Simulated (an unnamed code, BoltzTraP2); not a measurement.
**Strain and the band edges of InSe**

Aim: how do the band edges of InSe move and split under small strains? The cell was relaxed beforehand at this level; its volume lies 1.1 % under that of the starting entry.

Method: DFT PBEsol, scalar-relativistic, plane waves, PAW, in the unnamed code.

Most raw output is cut from this account.

## (1) The starting structure

The structure is monoclinic, space group C2/m (No. 12). The conventional cell has a = 11.750 Å, b = 4.111 Å, c = 4.564 Å, α = 90.00°, β = 110.64°, γ = 90.00°. Nearest to In lie 3 Se at 2.67 to 2.70 Å and 1 In at 2.79 Å. Nearest to Se lie 3 In at 2.67 to 2.70 Å. Farther neighbours and most contacts between anions are not listed.

## (2) Tight relaxation

The runs that follow take small differences, which need a base closer to rest than an ordinary relaxation gives.

Input file input.yaml:

```yaml
crystal:
  lattice:
    - [5.8749248962, -2.0552745253, -0.0052928734]
    - [5.8749248962, 2.0552745253, -0.0052928734]
    - [-1.6051160651, 0.0, 4.2720869249]
  atoms:
    - { symbol: In, position: [0.8858026877, 0.8858026877, 0.0290542792] }
    - { symbol: In, position: [0.1141973123, 0.1141973123, 0.9709457208] }
    - { symbol: Se, position: [0.6547212991, 0.6547212991, 0.6374864031] }
    - { symbol: Se, position: [0.3452787009, 0.3452787009, 0.3625135969] }
kpoints:
  mp_grid: { grid: [8, 8, 6] }
hamiltonian:
  xc: pbesol
scf:
  occupations: { method: fixed }
output:
  forces: true
  stress: true
  eigenvalues: true
  write_density: true
  write_potential: true
  elf: true
  volumetric_format: npy
relax:
  adjacent_minimum: "off"
  f_tol: 0.001
  max_steps: 60
  cell: { stress_tol: 0.01 }
```

The run is started by

```bash
> dft run input.yaml --threads 2 --pin off --max-ram 5120MiB --backend cpu --events-out ev --progress --plain --runs-dir out
```

Wall time 33 s (2 threads of Intel Xeon Platinum 8488C (Sapphire Rapids), shared host); peak memory 0.7 GiB; 65 s of CPU time.

Little changed from the start: no atom moved by 0.005 Å and no cell edge by 0.1 %.

This step gave:

```yaml
free_energy: -21901.1136 eV
pressure: 3.19e-4 GPa
energy_per_atom: -5475.2784 eV
volume_per_atom: 25.78 Å³
vbm_k: 0.25, 0.25, -0.3333
cbm_k: 0.375, 0.375, 0
gap_on_the_ground_state_mesh: 0.6922 eV
direct_gap_on_the_ground_state_mesh: 1.052 eV
```

## (3) Effective masses

The curvature is taken from levels at small steps around each extremum, in 13 directions and at two step lengths.

Input file input.yaml:

```yaml
crystal:
  lattice:
    - [5.8745997712, -2.0553099201, -0.0053849196]
    - [5.8745997712, 2.0553099201, -0.0053849196]
    - [-1.6050942201, 0.0, 4.2720309771]
  atoms:
    - { symbol: In, position: [0.8858004784, 0.8858004784, 0.0290625216] }
    - { symbol: In, position: [0.1141995216, 0.1141995216, 0.9709374784] }
    - { symbol: Se, position: [0.6547072878, 0.6547072878, 0.6374290765] }
    - { symbol: Se, position: [0.3452927122, 0.3452927122, 0.3625709235] }
kpoints:
  mp_grid: { grid: [8, 8, 6] }
hamiltonian:
  xc: pbesol
scf:
  occupations: { method: gaussian, width: 0.01 }
  n_extra_bands: 10
output:
  eigenvalues: true
  eigenstates:
    kpoints:
      - [0.390240274, 0.390240274, -0.020565283]
      - [0.397720047, 0.397720047, -0.022608953]
      - [0.387623373, 0.392857176, -0.020565283]
      - [0.390233418, 0.390233418, -0.015125964]
      - [0.393678843, 0.397379702, -0.022010376]
      - [0.397379702, 0.393678843, -0.022010376]
      - [0.395524424, 0.395524424, -0.018164197]
      - [0.395534121, 0.395534121, -0.025856555]
      [... 257 more points cut here ...]
checkpoint:
  read: start.run
  write: ck
  compress: false
  write_wavefunctions: false
  write_every: 100000
```

Elapsed: 18 s, on 2 threads; peak memory 0.78 GiB.

Numbers from this step:

| Property | Result |
| --- | --- |
| gap | 0.6678 eV |
| least direct gap at the extrema | 1.03 eV |

Principal masses from central differences at 0.008 and 0.03 1/Å; none where several bands meet, where no mass tensor could be fitted or where the gap at the point is too small for a parabola. Band extrema:

```csv
band,point,k1,k2,k3,valleys in the zone,degeneracy,E - E_VBM (eV),direct gap there (eV),m1 (m_e),m2 (m_e),m3 (m_e),DOS mass of one valley (m_e),conductivity mass (m_e),non-parabolicity (1/eV)
conduction,"(0.39,0.39,-0.02)",0.3902,0.3902,-0.0206,2,1,0.6678,1.263,0.0983,0.367,0.61,0.28,0.206,0.35
conduction,A,0,0,-0.5,1,1,0.7699,1.063,0.124,0.139,0.704,0.23,0.18,-
conduction,"(-0.7,-0.3,0.5)",0.2975,-0.2975,-0.5,2,1,0.8893,1.964,0.0977,1.61,1.78,0.654,0.263,0.44
valence,"(0.27,0.27,-0.35)",0.266,0.266,-0.3493,2,1,0,1.03,0.122,0.262,0.841,0.299,0.227,-
valence,Y_2,-0.5,-0.5,0,1,1,-0.4597,1.444,-,-,-,-,-,-
```

The refined gap is 0.668 eV, 24 meV under the value on the ground-state mesh, which misses an extremum.

## (4) Strained cell: uniform, +0.5 %

Uniform scaling of the cell gives the volume potentials and the stiffness against it.

The cell differs from the one that the last finished run ended in (a 6.224 → 6.255 Å, b 6.224 → 6.255 Å, c 4.564 → 4.586 Å).

Input file input.yaml:

```yaml
crystal:
  lattice:
    - [5.9039727701, -2.0655864697, -0.0054118442]
    - [5.9039727701, 2.0655864697, -0.0054118442]
    - [-1.6131196912, 0.0, 4.293391132]
  atoms:
    - { symbol: In, position: [0.8858004784, 0.8858004784, 0.0290625216] }
    - { symbol: In, position: [0.1141995216, 0.1141995216, 0.9709374784] }
    - { symbol: Se, position: [0.6547072878, 0.6547072878, 0.6374290765] }
    - { symbol: Se, position: [0.3452927122, 0.3452927122, 0.3625709235] }
kpoints:
  mp_grid: { grid: [6, 6, 6] }
hamiltonian:
  xc: pbesol
scf:
  occupations: { method: gaussian, width: 0.01 }
  n_extra_bands: 7
output:
  forces: true
  stress: true
  eigenvalues: true
  eigenstates:
    kpoints:
      - [-0.390240274, -0.390240274, 0.020565283]
      - [0.0, 0.0, 0.5]
      - [-0.297471586, 0.297471586, 0.5]
      - [-0.266002935, -0.266002935, 0.349301946]
  write_potential: true
  volumetric_format: npy
relax:
  adjacent_minimum: "off"
  f_tol: 0.002
  max_steps: 30
```

Elapsed: 25 s, on 2 threads; peak memory 0.59 GiB; 48 s of CPU time.

The steps of the relaxation:

```csv
step,energy less that of the first step (eV),largest force component (eV/Å)
1,0.0000,0.0973
2,0.0017,0.1459
3,-0.0013,0.0098
4,-0.0013,0.0074
5,-0.0014,0.0002
```

Relaxation step 2 was tried and not accepted.

The run keeps the 4 symmetry operations that it works with, so distortions that break them were not tested.

The atoms that moved most (Å):

```csv
atom,dx,dy,dz,length
Se4,0.002,0.000,-0.014,0.014
Se3,-0.002,0.000,0.014,0.014
```

Final coordinates:

```
In Se
1.0
     5.90397   -2.06559   -0.00541
     5.90397    2.06559   -0.00541
    -1.61312    0.00000    4.29339
In Se
2 2
Direct
  0.88575 0.88575 0.02897
  0.11425 0.11425 0.97103
  0.65498 0.65498 0.64063
  0.34502 0.34502 0.35937
```

From the run's Fermi level; bands 1 to 29 are filled. Levels at the listed points:

```csv
k1,k2,k3,band 27 (eV),band 28 (eV),band 29 (eV),band 30 (eV),band 31 (eV),band 32 (eV)
-0.3902,-0.3902,0.0206,-1.596,-1.37,-0.9581,0.301,2.303,3.065
0,0,0.5,-2.123,-1.653,-0.6553,0.4069,1.897,2.918
-0.2975,0.2975,0.5,-2.716,-2.366,-1.428,0.5201,3.068,3.437
-0.266,-0.266,0.3493,-1.827,-1.594,-0.3664,0.6567,2.244,3.155
```

The pressure is -0.59 GPa.

First to last step the energy falls by 0.001 eV; the largest move, 0.014 Å, is that of Se4 and 1 other atom alike.

## (5) Strained cell: uniform, -0.5 %

The opposite sign, so that central differences cancel the even orders.

The cell differs from the one that the last finished run ended in (a 6.255 → 6.193 Å, b 6.255 → 6.193 Å, c 4.586 → 4.541 Å).

input.yaml, as its differences from that of step 4:

```diff
@@ -2,5 +2,5 @@
   lattice:
-    - [5.9039727701, -2.0655864697, -0.0054118442]
-    - [5.9039727701, 2.0655864697, -0.0054118442]
-    - [-1.6131196912, 0.0, 4.293391132]
+    - [5.8452267723, -2.0450333705, -0.005357995]
+    - [5.8452267723, 2.0450333705, -0.005357995]
+    - [-1.597068749, 0.0, 4.2506708223]
   atoms:
```

The job ended after 24 s (2 threads; peak memory 0.61 GiB; 46 s of CPU time).

Step by step:

```csv
step,energy less that of the first step (eV),largest force component (eV/Å)
1,0.0000,0.1003
2,0.0021,0.1568
3,-0.0013,0.0098
4,-0.0013,0.0049
5,-0.0013,0.0002
```

Relaxation step 2 was tried and not accepted.

Forces are held to the 4 operations that the run works with; a distortion that breaks them can't arise in this run.

The atoms that moved most (Å):

```csv
atom,dx,dy,dz,length
Se3,0.000,0.000,-0.013,0.013
Se4,0.000,0.000,0.013,0.013
```

The relaxed structure:

```cif
data_structure
_symmetry_space_group_name_H-M 'P 1'
_symmetry_Int_Tables_number 1
_cell_length_a 6.1926
_cell_length_b 6.1926
_cell_length_c 4.5408
_cell_angle_alpha 109.438
_cell_angle_beta 109.438
_cell_angle_gamma 38.566
_cell_volume 101.59
loop_
_atom_site_label
_atom_site_type_symbol
_atom_site_fract_x
_atom_site_fract_y
_atom_site_fract_z
_atom_site_occupancy
In1 In 0.88577 0.88577 0.02881 1
In2 In 0.11423 0.11423 0.97119 1
Se3 Se 0.65431 0.65431 0.63436 1
Se4 Se 0.34569 0.34569 0.36564 1
```

From the run's Fermi level; bands 1 to 29 are filled. Levels at the listed points:

```csv
k1,k2,k3,band 27 (eV),band 28 (eV),band 29 (eV),band 30 (eV),band 31 (eV),band 32 (eV)
-0.3902,-0.3902,0.0206,-1.699,-1.375,-0.9567,0.3072,2.323,3.111
0,0,0.5,-2.193,-1.694,-0.6508,0.4115,1.944,2.972
-0.2975,0.2975,0.5,-2.809,-2.514,-1.444,0.5321,3.079,3.46
-0.266,-0.266,0.3493,-1.847,-1.632,-0.3559,0.6835,2.281,3.105
```

The pressure is 0.65 GPa.

## (6) Strained cell: along x, +0.5 %

A stretch along x gives the potentials and stresses for that axis.

The cell differs from the one that the last finished run ended in (a 6.193 → 6.251 Å, b 6.193 → 6.251 Å, c 4.541 → 4.566 Å).

input.yaml, as its differences from that of step 5:

```diff
@@ -2,5 +2,5 @@
   lattice:
-    - [5.8452267723, -2.0450333705, -0.005357995]
-    - [5.8452267723, 2.0450333705, -0.005357995]
-    - [-1.597068749, 0.0, 4.2506708223]
+    - [5.9039727701, -2.0553099201, -0.0053849196]
+    - [5.9039727701, 2.0553099201, -0.0053849196]
+    - [-1.6131196912, 0.0, 4.2720309771]
   atoms:
```

Elapsed: 24 s, on 2 threads; peak memory 0.59 GiB.

The steps of the relaxation:

```csv
step,energy less that of the first step (eV),largest force component (eV/Å)
1,0.0000,0.0191
2,0.0004,0.0507
3,-0.0002,0.0055
4,-0.0002,0.0041
5,-0.0002,0.0016
```

Relaxation step 2 was tried and not accepted.

Forces are held to the 4 operations that the run works with; a distortion that breaks them can't arise in this run.

The relaxed structure:

```xyz
4
Lattice="5.9040 -2.0553 -0.0054 5.9040 2.0553 -0.0054 -1.6131 0.0000 4.2720" Properties=species:S:1:pos:R:3 pbc="T T T"
In   10.4142    0.0000    0.1071
In   -0.2194    0.0000    4.1542
Se    6.6996    0.0000    2.7205
Se    3.4952    0.0000    1.5408
```

From the run's Fermi level; bands 1 to 29 are filled. Levels at the listed points:

```csv
k1,k2,k3,band 27 (eV),band 28 (eV),band 29 (eV),band 30 (eV),band 31 (eV),band 32 (eV)
-0.3902,-0.3902,0.0206,-1.623,-1.356,-0.968,0.2827,2.354,3.049
0,0,0.5,-2.139,-1.636,-0.6349,0.4467,1.941,2.969
-0.2975,0.2975,0.5,-2.752,-2.416,-1.44,0.4943,3.097,3.458
-0.266,-0.266,0.3493,-1.806,-1.591,-0.346,0.6945,2.252,3.159
```

## (7) Strained cell: along x, -0.5 %

The cell differs from the one that the last finished run ended in (a 6.251 → 6.196 Å, b 6.251 → 6.196 Å, γ 38.4 → 38.7°; other edges change by under 0.2 %).

input.yaml, as its differences from that of step 6:

```diff
@@ -2,5 +2,5 @@
   lattice:
-    - [5.9039727701, -2.0553099201, -0.0053849196]
-    - [5.9039727701, 2.0553099201, -0.0053849196]
-    - [-1.6131196912, 0.0, 4.2720309771]
+    - [5.8452267723, -2.0553099201, -0.0053849196]
+    - [5.8452267723, 2.0553099201, -0.0053849196]
+    - [-1.597068749, 0.0, 4.2720309771]
   atoms:
```

Wall time 24 s (2 threads); peak memory 0.59 GiB; 46 s of CPU time.

The steps of the relaxation:

```csv
step,energy less that of the first step (eV),largest force component (eV/Å)
1,0.0000,0.0186
2,0.0004,0.0553
3,-0.0002,0.0051
4,-0.0002,0.0028
5,-0.0002,0.0018
```

Relaxation step 2 was tried and not accepted.

The run keeps the 4 symmetry operations that it works with, so distortions that break them were not tested.

Final coordinates:

```xyz
4
Lattice="5.8452 -2.0553 -0.0054 5.8452 2.0553 -0.0054 -1.5971 0.0000 4.2720" Properties=species:S:1:pos:R:3 pbc="T T T"
In   10.3073    0.0000    0.1216
In   -0.2139    0.0000    4.1396
Se    6.6380    0.0000    2.7121
Se    3.4554    0.0000    1.5492
```

From the run's Fermi level; bands 1 to 29 are filled. Levels at the listed points:

```csv
k1,k2,k3,band 27 (eV),band 28 (eV),band 29 (eV),band 30 (eV),band 31 (eV),band 32 (eV)
-0.3902,-0.3902,0.0206,-1.645,-1.363,-0.9223,0.3524,2.295,3.151
0,0,0.5,-2.15,-1.687,-0.6493,0.3942,1.92,2.952
-0.2975,0.2975,0.5,-2.746,-2.438,-1.407,0.5842,3.072,3.459
-0.266,-0.266,0.3493,-1.845,-1.611,-0.3533,0.6668,2.299,3.124
```

From the first step to the last the energy fell by 0.000 eV, and the largest move was 0.007 Å (In1 and 1 other atom alike).

## (8) Strained cell: along y, +0.5 %

A stretch along y gives the potentials and stresses for that axis.

The cell differs from the one that the last finished run ended in (a 6.196 → 6.227 Å, b 6.196 → 6.227 Å; other edges change by under 0.2 %).

input.yaml, as its differences from that of step 7:

```diff
@@ -2,5 +2,5 @@
   lattice:
-    - [5.8452267723, -2.0553099201, -0.0053849196]
-    - [5.8452267723, 2.0553099201, -0.0053849196]
-    - [-1.597068749, 0.0, 4.2720309771]
+    - [5.8745997712, -2.0655864697, -0.0053849196]
+    - [5.8745997712, 2.0655864697, -0.0053849196]
+    - [-1.6050942201, 0.0, 4.2720309771]
   atoms:
```

Wall time 20 s (2 threads); peak memory 0.6 GiB.

From the run's Fermi level; bands 1 to 29 are filled. Levels at the listed points:

```csv
k1,k2,k3,band 27 (eV),band 28 (eV),band 29 (eV),band 30 (eV),band 31 (eV),band 32 (eV)
-0.3902,-0.3902,0.0206,-1.598,-1.369,-0.929,0.3318,2.299,3.124
0,0,0.5,-2.127,-1.665,-0.6413,0.3883,1.929,2.925
-0.2975,0.2975,0.5,-2.724,-2.394,-1.405,0.5535,3.082,3.479
-0.266,-0.266,0.3493,-1.839,-1.593,-0.3482,0.6546,2.275,3.125
```

## (9) Strained cell: along y, -0.5 %

The same strain reversed: the difference of the two runs gives the linear term.

The cell differs from the one that the last finished run ended in (γ 38.7 → 38.4°; other edges change by under 0.2 %).

input.yaml, as its differences from that of step 8:

```diff
@@ -2,4 +2,4 @@
   lattice:
-    - [5.8745997712, -2.0655864697, -0.0053849196]
-    - [5.8745997712, 2.0655864697, -0.0053849196]
+    - [5.8745997712, -2.0450333705, -0.0053849196]
+    - [5.8745997712, 2.0450333705, -0.0053849196]
     - [-1.6050942201, 0.0, 4.2720309771]
```

Wall time 20 s (2 threads); peak memory 0.56 GiB.

From the run's Fermi level; bands 1 to 29 are filled. Levels at the listed points:

```csv
k1,k2,k3,band 27 (eV),band 28 (eV),band 29 (eV),band 30 (eV),band 31 (eV),band 32 (eV)
-0.3902,-0.3902,0.0206,-1.675,-1.353,-0.9641,0.2976,2.35,3.073
0,0,0.5,-2.167,-1.658,-0.6435,0.4517,1.932,2.994
-0.2975,0.2975,0.5,-2.778,-2.462,-1.445,0.5207,3.086,3.437
-0.266,-0.266,0.3493,-1.814,-1.611,-0.353,0.7067,2.272,3.158
```

(Continued in part 2 of 2.)

[Launcher and loader lines and one remark on files are left out of these logs.]

[Logs are printed without paths, hosts, clocks, repeated set-up lines and the standing remarks that a program may print on its own settings, such as how far it seeks lower states.]

[Hosts, paths, dates, database ids (printed as entryN), source tags and the programs' standing remarks are cut or masked in the printed files.]
